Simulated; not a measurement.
## Ga_i (6-fold void) (+1) in a 72-atom cell of AlGaN2 (P3m1)

Wanted: the geometry of Ga_i (6-fold void) at charge +1 in AlGaN2 (P3m1), and the states that it brings. We take a cell of 72 host atoms with 1 Ga put in.

Calculated with an electronic-structure code; plane-wave PAW DFT, PBEsol; relaxation and single points of a defect supercell at fixed charge in a uniform background.

**1. Starting point**

The cell holds 73 atoms: 18 Al, 19 Ga and 36 N. Cell: a = 9.440 Å, b = 9.440 Å, c = 10.193 Å, α = 90.0°, β = 90.0°, γ = 120.0°. It derives from AlGaN2 (space group P3m1). Nearest the centre at fractional (0.209, 0.271, 0.152): Ga73 at 0.00 Å, N3 at 1.86 Å, N11 at 1.86 Å, Al37 at 1.86 Å, Ga2 at 1.86 Å, Ga10 at 1.86 Å, N36 at 1.93 Å, N51 at 2.80 Å. The cell carries charge +1.

Coordinates:

```xyz
73
Lattice="9.4401 0.0000 0.0000 -4.7200 8.1753 0.0000 0.0000 0.0000 10.1926" Properties=species:S:1:pos:R:3 pbc="T T T"
Al    0.0000    0.0000    5.0939
Ga    1.5733    0.9084    2.5339
N     1.5733    0.9084    0.5736
N     0.0000    0.0000    3.1959
Al    0.0000    0.0000   10.1902
Ga    1.5733    0.9084    7.6302
N     1.5733    0.9084    5.6700
N     0.0000    0.0000    8.2923
Al   -1.5733    2.7251    5.0939
Ga    0.0000    3.6335    2.5339
N     0.0000    3.6335    0.5736
N    -1.5733    2.7251    3.1959
Al   -1.5733    2.7251   10.1902
Ga    0.0000    3.6335    7.6302
N     0.0000    3.6335    5.6700
N    -1.5733    2.7251    8.2923
Al   -3.1467    5.4502    5.0939
Ga   -1.5733    6.3586    2.5339
N    -1.5733    6.3586    0.5736
N    -3.1467    5.4502    3.1959
Al   -3.1467    5.4502   10.1902
Ga   -1.5733    6.3586    7.6302
N    -1.5733    6.3586    5.6700
N    -3.1467    5.4502    8.2923
Al    3.1467    0.0000    5.0939
Ga    4.7200    0.9084    2.5339
N     4.7200    0.9084    0.5736
N     3.1467    0.0000    3.1959
Al    3.1467    0.0000   10.1902
Ga    4.7200    0.9084    7.6302
N     4.7200    0.9084    5.6700
N     3.1467    0.0000    8.2923
Al    1.5733    2.7251    5.0939
Ga    3.1467    3.6335    2.5339
N     3.1467    3.6335    0.5736
N     1.5733    2.7251    3.1959
Al    1.5733    2.7251   10.1902
Ga    3.1467    3.6335    7.6302
N     3.1467    3.6335    5.6700
N     1.5733    2.7251    8.2923
Al    0.0000    5.4502    5.0939
Ga    1.5733    6.3586    2.5339
N     1.5733    6.3586    0.5736
N     0.0000    5.4502    3.1959
Al    0.0000    5.4502   10.1902
Ga    1.5733    6.3586    7.6302
N     1.5733    6.3586    5.6700
N     0.0000    5.4502    8.2923
Al    6.2934    0.0000    5.0939
Ga    7.8667    0.9084    2.5339
N     7.8667    0.9084    0.5736
N     6.2934    0.0000    3.1959
Al    6.2934    0.0000   10.1902
Ga    7.8667    0.9084    7.6302
N     7.8667    0.9084    5.6700
N     6.2934    0.0000    8.2923
Al    4.7200    2.7251    5.0939
Ga    6.2934    3.6335    2.5339
N     6.2934    3.6335    0.5736
N     4.7200    2.7251    3.1959
Al    4.7200    2.7251   10.1902
Ga    6.2934    3.6335    7.6302
N     6.2934    3.6335    5.6700
N     4.7200    2.7251    8.2923
Al    3.1467    5.4502    5.0939
Ga    4.7200    6.3586    2.5339
N     4.7200    6.3586    0.5736
N     3.1467    5.4502    3.1959
Al    3.1467    5.4502   10.1902
Ga    4.7200    6.3586    7.6302
N     4.7200    6.3586    5.6700
N     3.1467    5.4502    8.2923
Ga    0.6945    2.2177    1.5518
```

The host's dielectric constants go in as inputs: (5.11, 5.11, 5.28) for the electrons alone, (9.11, 9.11, 10.27) with the ions, from a response run on this crystal (DFPT, PBEsol) at that run's own cell.

The cell's shortest repeat is 9.4 Å.

**2. Relaxation, PBEsol**

Each atom starts 0.05 Å or so off its site in a random direction: a symmetric start keeps its symmetry, and would miss off-centre moves and Jahn–Teller distortions. Forces are taken at one point at (¼, ¼, ¼). The cell holds 1 electron fewer than the neutral one, with a uniform background that keeps it neutral on the whole.

qp1.relax/input.yaml

```yaml
crystal:
  lattice:
    - [3.14668549, 0.0, 0.0]
    - [-1.57334275, 2.72510957, 0.0]
    - [0.0, 0.0, 5.09631801]
  atoms:
    - { symbol: Al, position: [0.0, 0.0, 0.99952902] }
    - { symbol: Ga, position: [0.66666667, 0.33333333, 0.4972043] }
    - { symbol: "N", position: [0.66666667, 0.33333333, 0.11255905] }
    - { symbol: "N", position: [0.0, 0.0, 0.62710764] }
  supercell: [3, 3, 2]
  defects:
    - { interstitial: { symbol: Ga, position: [0.209209, 0.271271, 0.152244] } }
total_charge: 1
basis:
  ecutwfc: 420
  xc_grid: 2
hamiltonian:
  xc: pbesol
kpoints:
  mp_grid: { grid: [1, 1, 1], shift: [0.25, 0.25, 0.25] }
scf:
  occupations: { method: fixed }
  max_iter: 60
output:
  forces: true
  charged_corrections: { epsilon: [5.11, 5.11, 5.28], static_epsilon: [9.11, 9.11, 10.27] }
relax:
  f_tol: 0.02
  max_steps: 80
  random_displacement: { amplitude: 0.05, seed: 7773 }
checkpoint:
  write: "../qp1.relax.run"
  compress: false
  write_wavefunctions: true
  write_every: 100000
```

Launch:

```sh
$ dft run input.yaml --threads 4 --pin off --max-ram 7536MiB --backend cpu --events-out ev --progress --plain --runs-dir out
```

Numbers of over 12 decimals in the logs are rounded to 6 here.

Log:

```text
[... repeated set-up lines and file paths are left out, and long positions are rounded to six places ...]
Engine: dft, aarch64-unknown-linux-gnu
Pseudopotentials: kind: paw
Pseudopotential: Al, paw, valence charge 3, recommended cutoff 420 eV (normal), Al.paw
Pseudopotential: Ga, paw, valence charge 13, recommended cutoff 420 eV (normal), Ga.paw
Pseudopotential: N, paw, valence charge 5, recommended cutoff 420 eV (normal), N.paw
Functional definition: PBEsol
  exchange = pbesol_x
  correlation = pbesol_c
Crystal: 73 atoms, lattice volume = 786.622 Å³
Basis set: ecut = 420 eV, 15335 PW (Γ), exchange–correlation on 128×128×144 points (8 copies of the dense FFT grid, shifted against one another)
Bands: 313, of which v1, the nominal top of the filled ones, is band 240 counted from 1 (239 counted from 0)
Symmetry: 1 space group operations
k-points: 1
Non-local potential: Al, projectors of the file, l = 0: 2, l = 1: 2, l = 2: 1
Non-local potential: Ga, projectors of the file, l = 0: 2, l = 1: 2, l = 2: 3, l = 3: 1
Non-local potential: N, projectors of the file, l = 0: 2, l = 1: 2, l = 2: 1
PAW form: soft (Blöchl's): semilocal exchange-correlation on the pseudo side does not see the compensation charge
PAW frozen core: Al, regenerated for the run's functional, and the local potential with it (the file was generated under x = pbe(κ = 0.804, μ = 0.219515), c = pbe(β = 0.066725))
PAW frozen core: Ga, regenerated for the run's functional, and the local potential with it (the file was generated under x = pbe(κ = 0.804, μ = 0.219515), c = pbe(β = 0.066725))
PAW frozen core: N, regenerated for the run's functional, and the local potential with it (the file was generated under x = pbe(κ = 0.804, μ = 0.219515), c = pbe(β = 0.066725))
PAW one-centre angular grid: Al, 110 points (default); XC on 64 Gauss nodes
PAW one-centre angular grid: Ga, 590 points (default); XC on 64 Gauss nodes
PAW one-centre angular grid: N, 110 points (default); XC on 64 Gauss nodes
Initial density: superposition of atomic densities (neutral atoms scaled as one to the charged cell's electrons: chi_scale 0, normalization atom), corrected by the library's trained network
Initial wavefunctions: pseudopotential atomic-orbital guess
Functional: x = pbesol(κ = 0.804, μ = 0.123457), c = pbesol(β = 0.046)
SCF iter   1: F=—  HF=-94254.628855 eV  |F-HF|=—  |Δ(HF+E_count)|=         —  Δρ=1.45e-2  dr2=2.64e0  ethr=1.77e-3  ⟨swp⟩=5.0  Hψ=1037  notcnv=0  defer=70
preconditioner: auto → Resta (q_TF=auto, 2.513 Å⁻¹)  ε∞=4.3  [insulator: Δε(μ)=1.237 eV  Ē_g=15.896 eV  n_scr=212 (ndim 8)  ℏωp=29.0 eV  f_vac=0.000  ε∞_Penn≈4.3]
SCF iter   2: F=—  HF=-94253.938753 eV  |F-HF|=—  |Δ(HF+E_count)|=   6.90e-1  Δρ=4.64e-3  dr2=2.72e-1  ethr=5.50e-4  ⟨swp⟩=3.0  Hψ=564  notcnv=0  defer=71
SCF iter   3: F=—  HF=-94253.848175 eV  |F-HF|=—  |Δ(HF+E_count)|=   9.06e-2  Δρ=2.17e-3  dr2=5.75e-2  ethr=5.66e-5  ⟨swp⟩=3.0  Hψ=487  notcnv=0  defer=71
SCF iter   4: F=—  HF=-94253.832462 eV  |F-HF|=—  |Δ(HF+E_count)|=   1.57e-2  Δρ=8.80e-4  dr2=6.55e-3  ethr=1.20e-5  ⟨swp⟩=3.0  Hψ=565  notcnv=0  defer=71
SCF iter   5: F=—  HF=-94253.830647 eV  |F-HF|=—  |Δ(HF+E_count)|=   1.81e-3  Δρ=2.96e-4  dr2=1.02e-3  ethr=1.36e-6  ⟨swp⟩=2.0  Hψ=486  notcnv=0  defer=71
SCF iter   6: F=—  HF=-94253.830244 eV  |F-HF|=—  |Δ(HF+E_count)|=   4.03e-4  Δρ=1.12e-4  dr2=1.21e-4  ethr=2.12e-7  ⟨swp⟩=2.0  Hψ=485  notcnv=0  defer=71
SCF iter   7: F=—  HF=-94253.830223 eV  |F-HF|=—  |Δ(HF+E_count)|=   2.11e-5  Δρ=6.25e-5  dr2=2.79e-5  ethr=2.52e-8  ⟨swp⟩=2.0  Hψ=484  notcnv=0  defer=71
SCF iter   8: F=-94253.830217 eV  HF=-94253.830218 eV  |F-HF|=1.10e-6  |Δ(HF+E_count)|=   4.91e-6  Δρ=1.87e-5  dr2=2.69e-6  ethr=2.08e-9  ⟨swp⟩=5.0  Hψ=1043  notcnv=0
SCF 1 converged in 8 iterations: F = -94253.830217 eV  dr2 = 2.69e-6
  greatest PAW one-centre occupation: 0.997 electrons in one spin orbital (limit 2), on the Ga atom at site 72 (counted from 0), in its partial waves of l = 2
relax step   1: F+E_penalty+E_count = -94253.83021671 eV  Δ(F+E_penalty+E_count) = +0.000e0 eV  max|allowed force component| = 1.417e1 eV/Å  Δτ_max = 0.0000 Å  (8 SCF iters, dr2 threshold 1.00e-5 eV, accepted)
[... the SCF cycles and remarks between the steps are left out from here to the last step ...]
relax step   2: F+E_penalty+E_count = -94261.90431089 eV  Δ(F+E_penalty+E_count) = -8.074e0 eV  max|allowed force component| = 4.896e0 eV/Å  Δτ_max = 0.1961 Å  (7 SCF iters, dr2 threshold 1.00e-4 eV, accepted)
relax step   3: F+E_penalty+E_count = -94264.73406809 eV  Δ(F+E_penalty+E_count) = -2.830e0 eV  max|allowed force component| = 1.275e0 eV/Å  Δτ_max = 0.1958 Å  (7 SCF iters, dr2 threshold 1.00e-4 eV, accepted)
relax step   4: F+E_penalty+E_count = -94265.44516329 eV  Δ(F+E_penalty+E_count) = -7.111e-1 eV  max|allowed force component| = 6.194e-1 eV/Å  Δτ_max = 0.2000 Å  (7 SCF iters, dr2 threshold 1.00e-4 eV, accepted)
relax step   5: F+E_penalty+E_count = -94265.72089967 eV  Δ(F+E_penalty+E_count) = -2.757e-1 eV  max|allowed force component| = 3.884e-1 eV/Å  Δτ_max = 0.2000 Å  (7 SCF iters, dr2 threshold 2.60e-5 eV, accepted)
relax step   6: F+E_penalty+E_count = -94265.79104083 eV  Δ(F+E_penalty+E_count) = -7.014e-2 eV  max|allowed force component| = 2.707e-1 eV/Å  Δτ_max = 0.0451 Å  (6 SCF iters, dr2 threshold 3.56e-5 eV, accepted)
relax step   7: F+E_penalty+E_count = -94265.75776399 eV  Δ(F+E_penalty+E_count) = +3.328e-2 eV  max|allowed force component| = 6.892e-1 eV/Å  Δτ_max = 0.1011 Å  (6 SCF iters, dr2 threshold 2.88e-5 eV, rejected (line search))
relax step   8: F+E_penalty+E_count = -94265.81983299 eV  Δ(F+E_penalty+E_count) = -2.879e-2 eV  max|allowed force component| = 1.659e-1 eV/Å  Δτ_max = 0.0505 Å  (9 SCF iters, accepted)
relax step   9: F+E_penalty+E_count = -94265.82836287 eV  Δ(F+E_penalty+E_count) = -8.530e-3 eV  max|allowed force component| = 1.315e-1 eV/Å  Δτ_max = 0.0710 Å  (6 SCF iters, dr2 threshold 1.03e-5 eV, accepted)
relax step  10: F+E_penalty+E_count = -94265.86699291 eV  Δ(F+E_penalty+E_count) = -3.863e-2 eV  max|allowed force component| = 3.180e-1 eV/Å  Δτ_max = 0.1463 Å  (7 SCF iters, dr2 threshold 6.49e-6 eV, accepted)
relax step  11: F+E_penalty+E_count = -94265.94832793 eV  Δ(F+E_penalty+E_count) = -8.134e-2 eV  max|allowed force component| = 2.421e-1 eV/Å  Δτ_max = 0.1712 Å  (6 SCF iters, dr2 threshold 6.36e-5 eV, accepted)
relax step  12: F+E_penalty+E_count = -94265.96311470 eV  Δ(F+E_penalty+E_count) = -1.479e-2 eV  max|allowed force component| = 8.354e-2 eV/Å  Δτ_max = 0.0302 Å  (5 SCF iters, dr2 threshold 3.39e-5 eV, accepted)
relax step  13: F+E_penalty+E_count = -94265.96604635 eV  Δ(F+E_penalty+E_count) = -2.932e-3 eV  max|allowed force component| = 4.545e-2 eV/Å  Δτ_max = 0.0147 Å  (6 SCF iters, dr2 threshold 8.31e-7 eV, accepted)
relax step  14: F+E_penalty+E_count = -94265.96599389 eV  Δ(F+E_penalty+E_count) = +5.246e-5 eV  max|allowed force component| = 4.924e-2 eV/Å  Δτ_max = 0.0076 Å  (6 SCF iters, rejected (line search))
relax step  15: F+E_penalty+E_count = -94265.96604637 eV  Δ(F+E_penalty+E_count) = -2.488e-8 eV  max|allowed force component| = 4.540e-2 eV/Å  Δτ_max = 0.0000 Å  (6 SCF iters, accepted)
relax step  16: F+E_penalty+E_count = -94265.96599382 eV  Δ(F+E_penalty+E_count) = +5.255e-5 eV  max|allowed force component| = 4.906e-2 eV/Å  Δτ_max = 0.0076 Å  (5 SCF iters, dr2 threshold 6.10e-7 eV, rejected (line search))
SCF iter   1: F=—  HF=-94265.965831 eV  |F-HF|=—  |Δ(HF+E_count)|=         —  Δρ=2.76e-4  dr2=4.08e-4  ethr=8.71e-7  ⟨swp⟩=5.0  Hψ=629  notcnv=0  defer=71
SCF iter   2: F=—  HF=-94265.965722 eV  |F-HF|=—  |Δ(HF+E_count)|=   1.09e-4  Δρ=1.43e-4  dr2=1.14e-4  ethr=8.49e-8  ⟨swp⟩=2.0  Hψ=430  notcnv=0  defer=68
SCF iter   3: F=—  HF=-94265.965692 eV  |F-HF|=—  |Δ(HF+E_count)|=   2.98e-5  Δρ=4.00e-5  dr2=1.31e-5  ethr=2.38e-8  ⟨swp⟩=2.0  Hψ=466  notcnv=0  defer=68
SCF iter   4: F=—  HF=-94265.966308 eV  |F-HF|=—  |Δ(HF+E_count)|=   6.15e-4  Δρ=1.22e-5  dr2=9.25e-7  ethr=2.73e-9  ⟨swp⟩=2.0  Hψ=485  notcnv=0  defer=68
SCF iter   5: F=—  HF=-94265.966308 eV  |F-HF|=—  |Δ(HF+E_count)|=   1.09e-7  Δρ=4.01e-6  dr2=1.26e-7  ethr=1.93e-10  ⟨swp⟩=2.0  Hψ=481  notcnv=0  defer=68
SCF iter   6: F=-94265.966308 eV  HF=-94265.966308 eV  |F-HF|=5.47e-9  |Δ(HF+E_count)|=   3.14e-8  Δρ=1.25e-6  dr2=1.05e-8  ethr=2.08e-11  ⟨swp⟩=4.0  Hψ=1001  notcnv=0
SCF 17 converged in 6 iterations: F = -94265.966308 eV  dr2 = 1.05e-8
relax step  17: F+E_penalty+E_count = -94265.96630750 eV  Δ(F+E_penalty+E_count) = -2.611e-4 eV  max|allowed force component| = 9.660e-3 eV/Å  Δτ_max = 0.0037 Å  (6 SCF iters, accepted)
NSCF: frozen V_eff on 1 k-points
the band table was solved once a step of the walk had ended and its energy, with any forces and stress, was formed, with the checks that follow a solve (1367 applications of the Hamiltonian). They found nothing against the state; [...]
SCF converged after 6 iterations
Free energy (F): -94265.966308 eV
Harris-Foulkes:  -94265.966308 eV  (|F-HF|=5.47e-9)
Internal energy: -94265.966308 eV  (E = F + TS)
E sigma→0 (E₀):  -94265.966308 eV
Fermi energy:    10.519479 eV
--- Per-component energies (eV) ---
  E_band       = 67.684960
  E_kinetic    = 7421.622445
  E_local      = -47955.036664  (includes V_loc(G=0)·N_el)
  E_nonlocal   = 9986.117754
  E_hartree    = 21852.546787
  E_xc         = -4181.770189
  E_vxc        = -4404.953730  (∫ρ·V_xc dr)
  E_paw        = -49708.684234  (= ΣΔE_a)
  E_vpaw       = -8685.161747  (= ΣTr[D̂ρ^β])
  E_aug_tail   = 0.001932  (compensation charges beyond the density's cutoff)
  E_ewald      = -31698.516777
  E_core_change = 17.752639  (= ΣΔE_core)
  E_smearing   = -0.000000  (= −TS)
  E_closure    = -0.000000  (closes the sum)
  E_deformation_potential = 17.999732  (in the stress; not in F)
  Σ components = -94265.966308   (vs F -94265.966308, Δ=0.00e0)
--- Forces (eV/Å), atoms counted from 1 ---
  atom   1  Al     0.00234707     0.00183681     0.00104631
  atom   2  Ga    -0.00510840    -0.00050062    -0.00322312
  atom   3  N     -0.00429007    -0.00219006     0.00966018
  [... 1 atom left out ...]
  atom   5  Al     0.00170214    -0.00035558    -0.00057884
  [... 4 atoms left out ...]
  atom  10  Ga    -0.00103315    -0.00624667    -0.00629926
  atom  11  N     -0.00182199    -0.00282941    -0.00880064
  [... 1 atom left out ...]
  atom  13  Al     0.00818969     0.00680996     0.00117815
  [... 22 atoms left out ...]
  atom  36  N      0.00543615    -0.00054620     0.00738757
  atom  37  Al    -0.00465470     0.00233039     0.00080123
  [... 13 atoms left out ...]
  atom  51  N     -0.00047351     0.00105251    -0.00090511
  [... 21 atoms left out ...]
  atom  73  Ga    -0.00307820     0.00426081     0.00135592
  max |Σ_I F_I| component: 7.39e-5 eV/Å
--- Charged-cell corrections in eV (Makov–Payne, q = +1.000 e, ε = [9.110, 9.110, 10.270]) ---
  F (periodic)     = -94265.966308  (uncorrected; the corrections below are reported, never added to it)
  E_corr1          = +0.234677  (monopole, q²α_M/2ε̄L, of the cell on which ε is isotropic)
  F Makov-Payne    = -94265.731630  (F + E_corr1; no measured alignment; for a localised charge, not one spread in a band: unchecked)
  no potential alignment in this run, which stands beside a crystal: run the host's input off dft write-host-input, and read the two finished runs by dft place-levels (neither reads a slab, a wire or a sheet, whose cell leaves a vacuum)
--- Band table (eV) ---
  k-point 0: bands = ["-6.8512", "-6.5894", "-6.5380", "-6.4951", [... 305 left out ...] "17.8883", "17.9789", "18.0254", "18.0490"]
--- Relaxed structure (17 steps of the walk, 14 accepted, 0 SCFs on fresh bases) ---
  F+E_penalty+E_count = -94265.96630750 eV   max|allowed force component| = 9.660e-3 eV/Å
  atoms:
    - { symbol: Al, position: [-0.000538, -0.003025, 0.502355] }
    - { symbol: Ga, position: [0.226460, 0.109190, 0.263922] }
    - { symbol: N, position: [0.224990, 0.120298, 0.053138] }
    [... 1 atom left out ...]
    - { symbol: Al, position: [-0.002566, -0.006824, 0.994057] }
    [... 4 atoms left out ...]
    - { symbol: Ga, position: [0.216167, 0.432966, 0.312475] }
    - { symbol: N, position: [0.221336, 0.439773, 0.001188] }
    [... 1 atom left out ...]
    - { symbol: Al, position: [-0.011237, 0.341170, 0.972431] }
    [... 22 atoms left out ...]
    - { symbol: N, position: [0.348932, 0.327850, 0.336340] }
    - { symbol: Al, position: [0.354996, 0.341895, 0.971972] }
    [... 13 atoms left out ...]
    - { symbol: N, position: [0.896954, 0.119260, 0.052750] }
    [... 21 atoms left out ...]
    - { symbol: Ga, position: [0.137874, 0.273099, 0.131051] }
```

Run time: 3.3 min. Hardware: 4 threads of Arm Neoverse V1, shared host; peak memory 1.7 GiB.

Step by step:

```
step  energy less that of the first step (eV)  largest force component (eV/Å)
   1                                   0.0000                         14.1675
   2                                  -8.0741                          4.8955
   3                                 -10.9039                          1.2752
   4                                 -11.6149                          0.6194
   5                                 -11.8907                          0.3884
   6                                 -11.9608                          0.2707
   7                                 -11.9275                          0.6892
   8                                 -11.9896                          0.1659
   9                                 -11.9981                          0.1315
  10                                 -12.0368                          0.3180
  11                                 -12.1181                          0.2421
  12                                 -12.1329                          0.0835
  13                                 -12.1358                          0.0454
  14                                 -12.1358                          0.0492
  15                                 -12.1358                          0.0454
  16                                 -12.1358                          0.0491
  17                                 -12.1361                          0.0097
```

Relaxation steps 7, 14, 16 were tried and not accepted.

The atoms that moved most (Å, from the sites as typed, ahead of the random displacement, the mean shift of all atoms taken out):

```
atom      dx      dy      dz  length
Ga73  -0.680   0.019  -0.215   0.714
Ga10  -0.001  -0.090   0.652   0.658
 N11   0.015  -0.034  -0.561   0.562
Al37   0.166   0.074  -0.283   0.336
Al13  -0.141   0.068  -0.278   0.319
 N12  -0.171  -0.053   0.236   0.296
 N36   0.175  -0.041   0.233   0.294
 N40   0.073  -0.006  -0.214   0.226
```

The largest force component ends at 0.0097 eV/Å, within the tolerance of 0.02 eV/Å. The energy fell by 12.14 eV, counted from the randomly displaced start.

Neighbours of Ga73 at the end:

```
atom  distance (Å)
 N11         1.900
  N3         2.139
 N51         2.148
Ga10         2.264
Al13         2.432
Al37         2.433
 Ga2         2.494
Ga50         2.500
```

(Continued in part 2 of 2.)

[Logs are printed without paths, hosts, clocks, repeated set-up lines and the standing remarks that a program may print on its own settings, such as how far it seeks lower states.]

[Hosts, paths, dates, database ids (printed as entryN), source tags and the programs' standing remarks are cut or masked in the printed files.]

[A defect's name tells the site on which it was built; relaxed atoms can leave that site.]

[For some hosts the program warned that the k-mesh of the response run may be too coarse for force constants and the static dielectric constant; such warnings are not shown here.]
